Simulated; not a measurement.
## GaH10C2SeN2O3F3 (P2_1/c) (88 atoms): geometry optimisation

How does GaH10C2SeN2O3F3 (P2_1/c) (88 atoms) relax, and what do bonds, charges and levels look like afterwards?

Calculated with an electronic-structure code; Kohn-Sham DFT, PBEsol, PAW (set soft_2), plane waves.

## (1) The structure

The cell holds 88 atoms: 4 Ga, 40 H, 8 C, 4 Se, 8 N, 12 O and 12 F. Its edges and angles: a = 9.111 Å, b = 8.038 Å, c = 10.830 Å, α = 90.0°, β = 90.0°, γ = 90.0°. It derives from GaH10C2SeN2O3F3 (P2_1/c), repeated 1×1×1. GaH10C2SeN2O3F3, space group P2_1/c, structure from the Crystallography Open Database, 1 x 1 x 1 conventional cells; every coordinate displaced by a Gaussian of 0.03 Å.

Structure file:

```xyz
88
Lattice="9.1107 0.0000 0.0000 0.0000 8.0382 0.0000 -0.0085 0.0000 10.8302" Properties=species:S:1:pos:R:3 pbc="T T T"
Ga    2.8456    6.6656    3.9777
Ga    6.2407    2.6733    1.4758
Ga    6.2615    1.4203    6.8653
Ga    2.8676    5.3959    9.3298
H     1.6763    1.7061    5.4175
H     7.3958    5.7103    0.0297
H     7.4328    6.3320    5.4499
H     1.6974    2.3079   10.8063
H     0.7092    2.7098    6.0033
H     8.4503    6.7838   10.2795
H     8.4169    5.2996    4.8087
H     0.6815    1.2633    0.6232
H     2.5107    1.4309    7.6328
H     6.5761    5.4814    8.6382
H     6.5527    6.6242    3.2317
H     2.5200    2.6242    2.2159
H     1.2039    2.1697    8.1098
H     7.8900    6.1846    8.2099
H     7.8843    5.8766    2.7022
H     1.2330    1.8407    2.6909
H     2.6482    3.7837    5.2829
H     6.4954    7.8096    0.0787
H     6.4795    4.1867    5.5891
H     2.5642    0.1985   10.7233
H     3.4445    2.9525    6.1663
H     5.6643    7.0503   10.0296
H     5.6855    5.0891    4.6327
H     3.4301    1.0651    0.7239
H     2.4780    3.9372    6.7140
H     6.5957    7.9215    9.4740
H     6.6465    4.0310    4.1076
H     2.4706    0.0406    1.3579
H     0.8658    7.9921    8.1374
H     8.2314    3.9491    8.0434
H     8.2118    0.0260    2.6512
H     0.9093    4.0718    2.7537
H     1.1225    7.8715    6.7292
H     7.9216    3.8704    9.4744
H     7.9431    0.1780    4.0301
H     1.1434    4.2211    1.3359
H     0.0284    0.5349    7.1570
H     9.0821    4.5203    9.1289
H     0.0170    7.4843    3.6565
H     0.0253    3.5180    1.7217
C     1.5443    2.3550    6.0859
C     7.5431    6.3750   10.1771
C     7.5607    5.6891    4.7332
C     1.5934    1.7225    0.6733
C     1.5772    1.5937    7.3774
C     7.4530    5.6612    8.8344
C     7.4716    6.3909    3.4235
C     1.6091    2.4239    2.0115
Se    5.0460    0.9758    3.9444
Se    4.1026    5.0422    1.4116
Se    4.1334    7.0539    6.8921
Se    5.0086    3.0026    9.3375
N     2.6122    3.4056    6.0978
N     6.4775    7.4076   10.1867
N     6.4207    4.6636    4.7653
N     2.6446    0.6595    0.7041
N     0.8092    0.3634    7.4568
N     8.2686    4.3755    8.8904
N     8.2482    7.7020    3.5209
N     0.8227    3.6661    1.9329
O     4.8010    2.2491    2.7727
O     4.2887    6.2445    2.6807
O     4.2583    5.7994    8.0915
O     4.8723    1.7481    8.1375
O     5.0425    1.9281    5.3870
O     4.0573    5.9436    0.0400
O     4.1153    6.1008    5.4724
O     4.9992    2.1093   10.8244
O     3.3926    0.5043    4.0021
O     5.6781    4.5328    1.3569
O     5.6695    7.5787    6.8219
O     3.3648    3.4985    9.4268
F     1.4230    7.0810    5.1877
F     7.6263    3.1013    0.3173
F     7.7114    0.9334    5.6565
F     1.4110    4.9729   10.5709
F     2.1822    4.8294    3.8484
F     6.8326    0.7834    1.5588
F     6.8199    3.2244    6.9360
F     2.2221    7.1780    9.3213
F     1.5987    6.9542    2.5702
F     7.4385    2.9764    2.8161
F     7.4484    1.0059    8.3036
F     1.6289    5.0990    7.9363
```

Before any run, some limits are plain. The functional has no dispersion term, which matters for the binding between molecules or layers. Sampling is at Γ alone, for a cell whose shortest periodic width is 8 Å.

## (2) Single point at the start

A single point comes first, to see the forces before anything moves.

The input, input.yaml:

```yaml
crystal:
  lattice:
    - [9.1107, 0.0, 0.0]
    - [0.0, 8.0382, 0.0]
    - [-0.00851, 0.0, 10.8302]
  atoms:
    - { symbol: Ga, position: [0.31268, 0.82924, 0.36728] }
    - { symbol: Ga, position: [0.68511, 0.33257, 0.13627] }
    - { symbol: Ga, position: [0.68786, 0.1767, 0.6339] }
    - { symbol: Ga, position: [0.31555, 0.67128, 0.86146] }
    [... 78 atom lines left out ...]
    - { symbol: F, position: [0.74916, 0.40113, 0.64043] }
    - { symbol: F, position: [0.2447, 0.89299, 0.86068] }
    - { symbol: F, position: [0.1757, 0.86514, 0.23732] }
    - { symbol: F, position: [0.8167, 0.37028, 0.26002] }
    - { symbol: F, position: [0.81826, 0.12514, 0.76671] }
    - { symbol: F, position: [0.17947, 0.63435, 0.73279] }
kpoints:
  mp_grid: { grid: [1, 1, 1] }
hamiltonian:
  xc: pbesol
scf:
  occupations: { method: gaussian, width: 0.025 }
output:
  forces: true
  stress: true
  populations: true
  dos:
    method: { smearing: { sigma: 0.08 } }
    de: 0.1
    projected: { site_lists: { C: [C], F: [F], Ga: [Ga], H: [H], "N": ["N"] } }
  eigenvalues: true
```

Command:

```
$ dft run input.yaml --threads 4 --pin off --max-ram 8192MiB --backend cpu --events-out ev --progress --plain --runs-dir out
```

Numbers of over 12 decimals in the logs are rounded to 6 here.

What it wrote:

```text
Engine: dft, x86_64-unknown-linux-gnu
Pseudopotentials: kind: paw
Pseudopotential: Ga, paw, valence charge 13, recommended cutoff 420 eV (normal), Ga.paw
Pseudopotential: H, paw, valence charge 1, recommended cutoff 420 eV (normal), H.paw
Pseudopotential: C, paw, valence charge 4, recommended cutoff 420 eV (normal), C.paw
Pseudopotential: Se, paw, valence charge 16, recommended cutoff 420 eV (normal), Se.paw
Pseudopotential: N, paw, valence charge 5, recommended cutoff 420 eV (normal), N.paw
Pseudopotential: O, paw, valence charge 6, recommended cutoff 420 eV (normal), O.paw
Pseudopotential: F, paw, valence charge 7, recommended cutoff 420 eV (normal), F.paw
Functional definition: PBEsol
  exchange = pbesol_x
  correlation = pbesol_c
Crystal: 88 atoms, lattice volume = 793.135 Å³
Basis set: ecut = 420 eV, 15549 PW (Γ), exchange–correlation on 128×108×150 points (8 copies of the dense FFT grid, shifted against one another)
Bands: 280, of which v1, the nominal top of the filled ones, is band 192 counted from 1 (191 counted from 0)
Symmetry: 1 space group operations
Space group: P1 (ITA 1), of the structure as read, at distance tolerance 9.3e-5 Å
k-points: 1
Non-local potential: Ga, projectors of the file, l = 0: 2, l = 1: 2, l = 2: 3, l = 3: 1
Non-local potential: H, projectors of the file, l = 0: 2, l = 1: 1
Non-local potential: C, projectors of the file, l = 0: 2, l = 1: 2, l = 2: 1
Non-local potential: Se, projectors of the file, l = 0: 2, l = 1: 2, l = 2: 3, l = 3: 1
Non-local potential: N, projectors of the file, l = 0: 2, l = 1: 2, l = 2: 1
Non-local potential: O, projectors of the file, l = 0: 2, l = 1: 2, l = 2: 1
Non-local potential: F, projectors of the file, l = 0: 2, l = 1: 2, l = 2: 1
PAW form: soft (Blöchl's): semilocal exchange-correlation on the pseudo side does not see the compensation charge
PAW frozen core: Ga, regenerated for the run's functional, and the local potential with it (the file was generated under x = pbe(κ = 0.804, μ = 0.219515), c = pbe(β = 0.066725))
PAW frozen core: C, regenerated for the run's functional, and the local potential with it (the file was generated under x = pbe(κ = 0.804, μ = 0.219515), c = pbe(β = 0.066725))
PAW frozen core: Se, regenerated for the run's functional, and the local potential with it (the file was generated under x = pbe(κ = 0.804, μ = 0.219515), c = pbe(β = 0.066725))
PAW frozen core: N, regenerated for the run's functional, and the local potential with it (the file was generated under x = pbe(κ = 0.804, μ = 0.219515), c = pbe(β = 0.066725))
PAW frozen core: O, regenerated for the run's functional, and the local potential with it (the file was generated under x = pbe(κ = 0.804, μ = 0.219515), c = pbe(β = 0.066725))
PAW frozen core: F, regenerated for the run's functional, and the local potential with it (the file was generated under x = pbe(κ = 0.804, μ = 0.219515), c = pbe(β = 0.066725))
PAW one-centre angular grid: Ga, 590 points (default); XC on 64 Gauss nodes
PAW one-centre angular grid: H, 110 points (default); XC on 64 Gauss nodes
PAW one-centre angular grid: C, 110 points (default); XC on 64 Gauss nodes
PAW one-centre angular grid: Se, 590 points (default); XC on 64 Gauss nodes
PAW one-centre angular grid: N, 110 points (default); XC on 64 Gauss nodes
PAW one-centre angular grid: O, 110 points (default); XC on 64 Gauss nodes
PAW one-centre angular grid: F, 110 points (default); XC on 64 Gauss nodes
Initial density: superposition of atomic densities (neutral atoms: chi_scale 0, normalization atom), corrected by the library's trained network
Initial wavefunctions: pseudopotential atomic-orbital guess
Functional: x = pbesol(κ = 0.804, μ = 0.123457), c = pbesol(β = 0.046)
SCF iter   1: F=—  HF=-58623.019215 eV  |F-HF|=—  |Δ(HF+E_count)|=         —  Δρ=1.06e-2  dr2=8.12e-1  ethr=1.77e-3  ⟨swp⟩=5.0  Hψ=1125  notcnv=0  defer=55
preconditioner: auto → Resta (q_TF=auto, 2.418 Å⁻¹)  ε∞=2.8  [insulator: Δε(μ)=4.652 eV  Ē_g=17.995 eV  σ=0.025 eV  W_gap=1.00  n_scr=188 (ndim 8)  ℏωp=24.5 eV  f_vac=0.185  D(μ)=0.00/eV (n_scr^D=0)  ε∞_Penn≈2.8]
SCF iter   2: F=—  HF=-58622.752540 eV  |F-HF|=—  |Δ(HF+E_count)|=   2.67e-1  Δρ=3.31e-3  dr2=9.45e-2  ethr=2.11e-4  ⟨swp⟩=2.0  Hψ=437  notcnv=0  defer=84
SCF iter   3: F=—  HF=-58622.724103 eV  |F-HF|=—  |Δ(HF+E_count)|=   2.84e-2  Δρ=1.72e-3  dr2=2.68e-2  ethr=2.46e-5  ⟨swp⟩=2.0  Hψ=297  notcnv=0  defer=84
SCF iter   4: F=—  HF=-58622.716354 eV  |F-HF|=—  |Δ(HF+E_count)|=   7.75e-3  Δρ=5.67e-4  dr2=3.42e-3  ethr=6.97e-6  ⟨swp⟩=2.0  Hψ=340  notcnv=0  defer=84
SCF iter   5: F=—  HF=-58622.715984 eV  |F-HF|=—  |Δ(HF+E_count)|=   3.71e-4  Δρ=2.91e-4  dr2=6.36e-4  ethr=8.92e-7  ⟨swp⟩=2.0  Hψ=458  notcnv=0  defer=84
SCF iter   6: F=—  HF=-58622.716072 eV  |F-HF|=—  |Δ(HF+E_count)|=   8.83e-5  Δρ=1.70e-4  dr2=2.04e-4  ethr=1.66e-7  ⟨swp⟩=2.0  Hψ=354  notcnv=0  defer=84
SCF iter   7: F=—  HF=-58622.716099 eV  |F-HF|=—  |Δ(HF+E_count)|=   2.72e-5  Δρ=4.57e-5  dr2=1.54e-5  ethr=5.32e-8  ⟨swp⟩=2.0  Hψ=354  notcnv=0  defer=84
SCF iter   8: F=—  HF=-58622.716275 eV  |F-HF|=—  |Δ(HF+E_count)|=   1.76e-4  Δρ=1.90e-5  dr2=2.69e-6  ethr=4.00e-9  ⟨swp⟩=2.0  Hψ=347  notcnv=0  defer=84
SCF iter   9: F=—  HF=-58622.716277 eV  |F-HF|=—  |Δ(HF+E_count)|=   2.33e-6  Δρ=8.39e-6  dr2=5.57e-7  ethr=7.01e-10  ⟨swp⟩=2.0  Hψ=347  notcnv=0  defer=84
SCF iter  10: F=—  HF=-58622.716278 eV  |F-HF|=—  |Δ(HF+E_count)|=   5.83e-7  Δρ=4.05e-6  dr2=1.29e-7  ethr=1.45e-10  ⟨swp⟩=2.0  Hψ=354  notcnv=0  defer=84
SCF iter  11: F=-58622.716278 eV  HF=-58622.716278 eV  |F-HF|=1.74e-8  |Δ(HF+E_count)|=   5.62e-8  Δρ=1.50e-6  dr2=1.88e-8  ethr=2.60e-11  ⟨swp⟩=14.0  Hψ=1665  notcnv=0
SCF 1 converged in 11 iterations: F = -58622.716278 eV  dr2 = 1.88e-8
  greatest PAW one-centre occupation: 1.000 electrons in one spin orbital (limit 2), on the Se atom at site 53 (counted from 0), in its partial waves of l = 2
SCF converged after 11 iterations
Free energy (F): -58622.716278 eV
Harris-Foulkes:  -58622.716278 eV  (|F-HF|=1.74e-8)
Internal energy: -58622.716278 eV  (E = F + TS)
E sigma→0 (E₀):  -58622.716278 eV
Fermi energy:    4.614572 eV
--- Per-component energies (eV) ---
  E_band       = -3991.759276
  E_kinetic    = 8007.264655
  E_local      = -47840.099078  (includes V_loc(G=0)·N_el)
  E_nonlocal   = 1580.711221
  E_hartree    = 20581.640411
  E_xc         = -3725.363442
  E_vxc        = -4518.223758  (∫ρ·V_xc dr)
  E_paw        = -21287.765112  (= ΣΔE_a)
  E_vpaw       = -2384.678776  (= ΣTr[D̂ρ^β])
  E_aug_tail   = -0.013977  (compensation charges beyond the density's cutoff)
  E_ewald      = -15947.903031
  E_core_change = 8.812074  (= ΣΔE_core)
  E_smearing   = -0.000000  (= −TS)
  E_closure    = -0.000000  (closes the sum)
  Σ components = -58622.716278   (vs F -58622.716278, Δ=0.00e0)
--- Forces (eV/Å), atoms counted from 1 ---
  atom   1  Ga     0.15154365    -0.73512584    -0.14000879
  atom   2  Ga    -0.69797618    -1.05227699    -0.37604740
  atom   3  Ga     0.59627846    -0.27631534    -0.39515063
  atom   4  Ga    -0.82799045     0.09362274     0.57398529
  atom   5  H      1.70107480    -5.02708280    -6.30095297
  atom   6  H     -1.29200500    -4.02844070     4.82845857
  atom   7  H     -1.12225225     3.79777359     4.52777413
  atom   8  H      1.70288568     6.20686688    -7.66889953
  atom   9  H     -9.38944745     4.69235839    -1.28450054
  atom  10  H      3.64207295     1.99804133     0.57014131
  atom  11  H      6.85704170    -3.85971350     0.88787758
  atom  12  H     -2.70144146    -1.54914525    -0.64311422
  atom  13  H      5.08051668    -1.29403555     1.35627809
  atom  14  H     -9.48439409    -2.30465003    -2.46360390
[...]
atom  87  F      0.19690513    -0.09820185    -0.00090090
  atom  88  F     -0.33163925    -0.41686393    -0.30199924
  max |Σ_I F_I| component: 7.77e-5 eV/Å
--- Stress (GPa, compression-positive) ---
       24.128361      -0.157529      -0.558923
       -0.157529      15.795996      -0.580303
       -0.558923      -0.580303      25.283785
  P = ⅓ Tr σ = 21.7360 GPa (217.360 kbar)
--- Band table (eV) ---
  k-point 0: bands = ["-46.4772", "-46.4760", "-46.4550", "-46.4498", [... 264 levels ...], "14.7012", "14.7601", "14.8434", "14.9217", "15.0012", "15.0499", "15.1143", "15.1266", "15.1921", "15.3326", "15.3438", "15.3940"]
--- Löwdin populations: 88 sites ---
  site symbol       q [e]
     0     Ga     11.9864
     1     Ga     11.9744
     2     Ga     11.9773
[...]
87      F      7.5701
  spilling = 0.009384 (of n_electrons = 384.000000)
```

Elapsed: 6.1 s, on 4 threads of Intel Xeon 6975P-C (Granite Rapids), shared host; peak memory 1.1 GiB; 16 s of CPU time.

Numbers from this run:

```
free energy                                      : -58622.7163 eV
free energy per atom                             : -666.1672 eV/atom
SCF cycles                                       : 11
pressure                                         : 21.74 GPa
r.m.s. force component                           : 4.861 eV/Å
longest force                                    : 22.69 eV/Å
Fermi energy                                     : 4.615 eV
gap (highest filled to lowest empty level) : 4.706 eV
spilling of the projection                       : 0.009384
```

The r.m.s. force component of 4.9 eV/Å and the pressure of 22 GPa set the starting point.

Length of the force by element:

```
element  coordination  atoms  mean length of the force (eV/Å)  spread  least  most
      C           all      8                             7.61    2.45   2.82  11.0
      F           all     12                            0.581   0.369  0.125  1.53
     Ga           all      4                            0.965   0.227  0.763  1.32
      H           all     40                             8.95    4.51   3.18  22.7
      N           all      8                             13.9    3.63   8.22  20.5
      O           all     12                             1.08   0.844  0.224  2.86
     Se           all      4                             2.21    1.04  0.765  3.30
```

## (3) Relaxation

The atoms are relaxed in the fixed cell, aiming at the force tolerance of the input.

input.yaml, the sections that differ from step 2:

```yaml
output:
  forces: true
relax:
  f_tol: 0.05
  max_steps: 200
# crystal, kpoints, hamiltonian, scf: as in step 2
```

What it wrote:

```text
[...]
Crystal: 88 atoms, lattice volume = 793.135 Å³
Basis set: ecut = 420 eV, 15549 PW (Γ), exchange–correlation on 128×108×150 points (8 copies of the dense FFT grid, shifted against one another)
Bands: 280, of which v1, the nominal top of the filled ones, is band 192 counted from 1 (191 counted from 0)
Symmetry: 1 space group operations
[...]
k-points: 1
[...]
SCF iter   1: F=—  HF=-58623.019216 eV  |F-HF|=—  |Δ(HF+E_count)|=         —  Δρ=1.06e-2  dr2=8.12e-1  ethr=1.77e-3  ⟨swp⟩=5.0  Hψ=1125  notcnv=0  defer=55
[...]
SCF iter   7: F=-58622.716270 eV  HF=-58622.716267 eV  |F-HF|=3.21e-6  |Δ(HF+E_count)|=   1.52e-5  Δρ=4.56e-5  dr2=1.53e-5  ethr=1.63e-8  ⟨swp⟩=3.0  Hψ=832  notcnv=0
SCF 1 converged in 7 iterations: F = -58622.716270 eV  dr2 = 1.53e-5
[...]
relax step   1: F+E_penalty+E_count = -58622.71627031 eV  Δ(F+E_penalty+E_count) = +0.000e0 eV  max|allowed force component| = 1.786e1 eV/Å  Δτ_max = 0.0000 Å  (7 SCF iters, dr2 threshold 6.25e-5 eV, accepted)
[...]
relax step   2: F+E_penalty+E_count = -58647.94862581 eV  Δ(F+E_penalty+E_count) = -2.523e1 eV  max|allowed force component| = 2.616e0 eV/Å  Δτ_max = 0.1761 Å  (8 SCF iters, dr2 threshold 1.00e-4 eV, accepted)
[...]
relax step   3: F+E_penalty+E_count = -58650.05629614 eV  Δ(F+E_penalty+E_count) = -2.108e0 eV  max|allowed force component| = 9.676e-1 eV/Å  Δτ_max = 0.1935 Å  (7 SCF iters, dr2 threshold 1.00e-4 eV, accepted)
relax step   4: F+E_penalty+E_count = -58650.47119984 eV  Δ(F+E_penalty+E_count) = -4.149e-1 eV  max|allowed force component| = 3.623e-1 eV/Å  Δτ_max = 0.2000 Å  (7 SCF iters, dr2 threshold 5.85e-5 eV, accepted)
relax step   5: F+E_penalty+E_count = -58650.58776613 eV  Δ(F+E_penalty+E_count) = -1.166e-1 eV  max|allowed force component| = 3.471e-1 eV/Å  Δτ_max = 0.0874 Å  (8 SCF iters, dr2 threshold 1.80e-5 eV, accepted)
relax step   6: F+E_penalty+E_count = -58650.63246545 eV  Δ(F+E_penalty+E_count) = -4.470e-2 eV  max|allowed force component| = 1.791e-1 eV/Å  Δτ_max = 0.0746 Å  (6 SCF iters, dr2 threshold 1.69e-5 eV, accepted)
relax step   7: F+E_penalty+E_count = -58650.66076247 eV  Δ(F+E_penalty+E_count) = -2.830e-2 eV  max|allowed force component| = 4.424e-2 eV/Å  Δτ_max = 0.1045 Å  (7 SCF iters, dr2 threshold 8.53e-6 eV, accepted)
[...]
relax step   8: F+E_penalty+E_count = -58650.66076288 eV  Δ(F+E_penalty+E_count) = -4.158e-7 eV  max|allowed force component| = 4.421e-2 eV/Å  Δτ_max = 0.0000 Å  (4 SCF iters, accepted)
SCF converged after 4 iterations
Free energy (F): -58650.660763 eV
[...]
Internal energy: -58650.660763 eV  (E = F + TS)
E sigma→0 (E₀):  -58650.660763 eV
Fermi energy:    4.354803 eV
[...]
--- Forces (eV/Å), atoms counted from 1 ---
  atom   1  Ga     0.00076805     0.03270749    -0.03125193
  atom   2  Ga    -0.00050794     0.02927834     0.03787580
  atom   3  Ga    -0.00247925    -0.03461693     0.02572375
  atom   4  Ga     0.00385711    -0.02577462    -0.03600761
  atom   5  H      0.00360042    -0.00085157     0.00634978
  atom   6  H     -0.00845979     0.00433286    -0.01338852
  atom   7  H     -0.00792418    -0.00027768    -0.00876773
  atom   8  H      0.00329648     0.00010153     0.00644513
  atom   9  H     -0.01162320     0.00839266    -0.00081968
  atom  10  H      0.01132838     0.00627925    -0.00028728
  atom  11  H      0.01158691    -0.00770961    -0.00268922
  atom  12  H     -0.01152525    -0.00848216     0.00040001
  atom  13  H      0.00322198     0.00113527    -0.00220627
  atom  14  H     -0.00437517     0.00098118    -0.00097569
[...]
atom  87  F      0.00720503    -0.00551436    -0.02117363
  atom  88  F     -0.00257240    -0.00410323     0.02294150
  max |Σ_I F_I| component: 4.78e-5 eV/Å
--- Relaxed structure (8 steps of the walk, 8 accepted, 0 SCFs on fresh bases) ---
  F+E_penalty+E_count = -58650.66076288 eV   max|allowed force component| = 4.421e-2 eV/Å
  atoms:
    - { symbol: Ga, position: [0.315922, 0.829585, 0.363287] }
    - { symbol: Ga, position: [0.683010, 0.329545, 0.137134] }
    - { symbol: Ga, position: [0.683251, 0.170580, 0.637236] }
    - { symbol: Ga, position: [0.315621, 0.670347, 0.863272] }
[...]
- { symbol: F, position: [0.179234, 0.610685, 0.735506] }
```

The job ended after 26 s (4 threads; peak memory 1.1 GiB; 72 s of CPU time).

Step by step:

```
step  energy less that of the first step (eV)  largest force component (eV/Å)
   1                                   0.0000                         17.8650
   2                                 -25.2324                          2.6155
   3                                 -27.3400                          0.9676
   4                                 -27.7549                          0.3623
   5                                 -27.8715                          0.3471
   6                                 -27.9162                          0.1791
   7                                 -27.9445                          0.0442
   8                                 -27.9445                          0.0442
```

The atoms that moved most (Å):

```
atom      dx      dy      dz  length
 H39   0.148   0.008   0.377   0.405
 H34  -0.342  -0.167   0.100   0.394
 H44  -0.214  -0.045   0.324   0.391
 H42   0.198   0.041  -0.335   0.391
 H35  -0.320   0.212   0.074   0.391
 H38   0.155  -0.039   0.352   0.386
 H33   0.331  -0.187  -0.030   0.382
 H41  -0.221   0.010   0.293   0.367
```

The relaxation changed the energy by -318 meV/atom, and atoms moved by 0.21 Å r.m.s., 0.41 Å at most.

(Part 1 of 2 ends here.)

[Logs are printed without paths, hosts, clocks, repeated set-up lines and the standing remarks that a program may print on its own settings, such as how far it seeks lower states.]

[Hosts, paths, dates, database ids (printed as entryN), source tags and the programs' standing remarks are cut or masked in the printed files.]
